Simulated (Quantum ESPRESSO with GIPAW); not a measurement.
**CdF2: NMR parameters from first principles**

Aim: the magnetic shielding of every site in CdF2.

**The experiment to be reproduced.** 19F isotropic shift -190.7 ppm, in “NMR parameters in alkali, alkaline earth and rare earth fluorides from first principle calculations” (2011; arXiv:1105.1645), quoting earlier work. Shifts are on the scales named with the reference lines below.

Calculated with Quantum ESPRESSO with GIPAW 8.0dev (patched build); DFT, PBE, plane-wave PAW (pslibrary 1.0.0 recipes), scalar-relativistic, GIPAW; a patched development version of the program.

Most raw output is cut from this account.

### 1. The structure

The structure is cubic, space group Fm-3m (No. 225). Conventional cell: a = 5.388 Å, b = 5.388 Å, c = 5.388 Å, α = 90.00°, β = 90.00°, γ = 90.00°. Cd has 8 F at 2.33 Å nearest. Nearest to F lie 4 Cd at 2.33 Å. Farther neighbours and most contacts between anions are not listed.

As a file:

```cif
data_structure
_symmetry_space_group_name_H-M 'Fm-3m'
_symmetry_Int_Tables_number 225
_cell_length_a 5.3880
_cell_length_b 5.3880
_cell_length_c 5.3880
_cell_angle_alpha 90.000
_cell_angle_beta 90.000
_cell_angle_gamma 90.000
_cell_volume 156.42
loop_
_atom_site_label
_atom_site_type_symbol
_atom_site_symmetry_multiplicity
_atom_site_Wyckoff_symbol
_atom_site_fract_x
_atom_site_fract_y
_atom_site_fract_z
_atom_site_occupancy
Cd1 Cd 4 a 0.00000 0.00000 0.00000 1
F1 F 8 c 0.25000 0.25000 0.75000 1
```

The cell is an entry of the Crystallography Open Database.

### 2. Ground state

GIPAW is a response on top of the ground state, so the wavefunctions come first. Their errors pass straight into the induced current, hence the tight threshold. No empty states are asked for: the response is solved without them. The mesh has a spacing of 0.41 Å⁻¹ at most. The PAW files were made with ld1.x from the pslibrary 1.0.0 recipes, with GIPAW reconstruction switched on.

The input, scf.in:

```
&control
  calculation = 'scf'
  prefix = 'x'
  outdir = './tmp/'
  pseudo_dir = './'
/
&system
  ibrav = 0
  nat = 3
  ntyp = 2
  ecutwfc = 55
  ecutrho = 640
  nbnd = 13
/
&electrons
  conv_thr = 1.0d-10
  mixing_beta = 0.7
  electron_maxstep = 100
/
ATOMIC_SPECIES
  Cd 112.414 Cd.pbe-n-kjpaw_psl.1.0.0-gipaw.UPF
  F 18.998 F.pbe-n-kjpaw_psl.1.0.0-gipaw.UPF
CELL_PARAMETERS angstrom
  0.00000000 2.69400000 2.69400000
  2.69400000 0.00000000 2.69400000
  2.69400000 2.69400000 0.00000000
ATOMIC_POSITIONS crystal
  Cd 0.00000000 0.00000000 0.00000000
  F 0.75000000 0.75000000 0.75000000
  F 0.25000000 0.25000000 0.25000000
K_POINTS automatic
  5 5 5 0 0 0
```

Started as:

```
$ mpirun -np 2 pw.x -nk 2 -in scf.in > scf.out
```

Wall time 11 s (2 MPI ranks of Arm Neoverse V2, shared host); peak memory 0.39 GiB.

It converged in 14 cycles to an estimated accuracy of 8e-11 Ry, on 10 irreducible k-points.

### 3. Magnetic response

The job finds the current that a weak uniform field induces (applied as a long wave, q_gipaw) and the field that this current makes at each nucleus. On atoms with p or d valence electrons much of the paramagnetic part arises close to the nucleus, where the PAW partial waves rebuild the true states. pawproj makes the reconstruction use the PAW data sets' own projectors.

The input, nmr.in:

```
&inputgipaw
  job = 'nmr'
  prefix = 'x'
  tmp_dir = './tmp/'
  restart_mode = 'from_scratch'
  verbosity = 'low'
  q_gipaw = 0.01
  spline_ps = .true.
  conv_threshold = 1.0d-14
  use_nmr_macroscopic_shape = .true.
  pawproj(1) = .true.
  pawproj(2) = .true.
/
```

Started as:

```
$ mpirun -np 2 gipaw.x -nk 2 -in nmr.in > nmr.out
```

It took 52 s on 2 MPI ranks; peak memory 0.34 GiB.

The f-sum rule is met to 0.0082 of 21.2 (0.04 %). Converged shieldings require that this miss be small, but a small miss does not prove them. This build smooths some augmentation functions of the files as it reads them, which, it says, moves results; by how much was not measured here.

From the symmetric part of each tensor, with principal values σ11 ≤ σ22 ≤ σ33: σ_iso is their mean, the span is σ33 − σ11 and the skew 3(σ_iso − σ22)/span. (gipaw.x prints an anisotropy in another convention.)

```tsv
site	atom no.	atoms in cell	σ_iso (ppm)	span (ppm)	skew
Cd	1	1	3978	0	-
F	2	2	332.1	0.0	-
```

The printed totals hold a macroscopic shape term of 11.3 ppm, which is taken off the shieldings here and below (some reference lines add a sphere's term back, as they say). It is the term of a spherical sample, from the valence susceptibility, a rough estimate, since the susceptibility converges slowly and lacks part of the PAW terms. Differences within the crystal don't depend on it, but shieldings of different compounds can't be compared to better than a few ppm without it.

Cd and F sit on cubic site symmetry, where the tensor must be isotropic.

How the isotropic values are made up (ppm). The core part is that of the free atom's core; bare is the current of the smooth valence states; the last two are what the PAW spheres add to the diamagnetic and the paramagnetic current:

```tsv
site	core	bare	reconstruction, dia	reconstruction, para
Cd	4800.3	73.1	91.4	-987.0
F	306.4	94.8	42.7	-111.9
```

### 4. From shieldings to shifts

Spectra are read against a reference compound, and shifts rise as shieldings fall. A slope other than one corrects for the functional's tendency to overstate or understate differences of shielding.

Shifts follow from reference lines fitted to measured solids with this functional and these files. 19F: δ = (115.6 − σ) / 1.183, zero at CFCl3, fitted to 6 measured values, from BaF2, KF, LiF, MgF2, NaF and ZnF2, with a scatter of 6.8 ppm r.m.s. (this compound left out) (CaF2 fall off this line, as semilocal functionals put their cations' empty d or f shells too low, and are left out), on σ without the shape term. Kinds of site that fitted badly were split off after the misses were seen, so the scatter is that of the points kept.

Covalently bonded atoms count as neighbours within 1.18 times the sum of their radii. Otherwise a cation's neighbours lie within 1.2 times its shortest bond (1.3 for large cations, each anion's radius taken off where they differ), and an anion's are the cations that count it.

```tsv
site	atom no.	atoms in cell	surroundings	bonds (Å)	δ_iso (ppm)
Cd	1	1	CdF8	2.333	-
F	2	2	bound to Cd4	2.333	-183.0
```

Simulated spectrum, 19F MAS at 100 kHz, 9.4 T (376.7 MHz), lines broadened by 2 ppm; rigid lattice, with dipolar and J couplings left out: a single narrow line at -183.0 ppm.

### 5. Cost against result

Each row names what was changed: another mesh tests the sampling of the zone; GIPAW's default projectors test the reconstruction.

Changes of σ_iso (ppm) against the run above (PBE, cutoffs 55 and 640 Ry, mesh 5×5×5, 2.1 min). Times are CPU times of pw.x and gipaw.x together, on 2 MPI ranks of Arm Neoverse V2, shared host; on a shared host they are rough. A run is marked as doubtful where the f-sum miss passes 0.015 electrons, or that much for each three atoms in larger cells (with Tl, Pb, Hg, Bi or Sn a third of that, or a mesh spacing over 0.26 Å⁻¹), or where the susceptibility is unphysically large.

```tsv
run	CPU time	f-sum miss	Cd	F
mesh 3×3×3 (marked)	64 s	0.071	-25.7	-84.3
GIPAW's own projectors	2.1 min	0.0082	-58.6	-0.4
```

The largest move is -84.3 ppm, on F, from mesh 3×3×3.

### 6. Calculated and measured

```tsv
quantity	site	measured	calculated	difference
19F isotropic shift (ppm)	F	-190.7	-183.0	+7.7
```

### 7. Outcome

* 19F shift: -183.0 ppm
* 113Cd shielding without shape term: 3978 ppm

In words: 19F has one site (bound to Cd4), with isotropic shift -183.0 ppm. Verdict on the shifts: 19F good, missed by 7.7 ppm at most, 1.1 times the scatter of its line. A finer mesh and a higher cutoff were not carried through on these files. The scalar-relativistic files are used with non-relativistic response operators, which weighs most on the heavy atoms' own shieldings. This build of gipaw.x prints that it is not audited and that its numbers are no references by themselves. It also reports spline_ps as false although the input sets it; why was not traced. 2 further runs of this session failed or came with warnings and are not shown (1 crashed and 1 ended with a warning from the program).

[Logs are printed without paths, hosts, clocks, repeated set-up lines and the standing remarks that a program may print on its own settings, such as how far it seeks lower states.]

[Hosts, paths, dates, database ids (printed as entryN), source tags and the programs' standing remarks are cut or masked in the printed files.]

[Where no reference line passes its bar on scatter, no shift is given, so a measured shift of this compound may stand uncompared.]
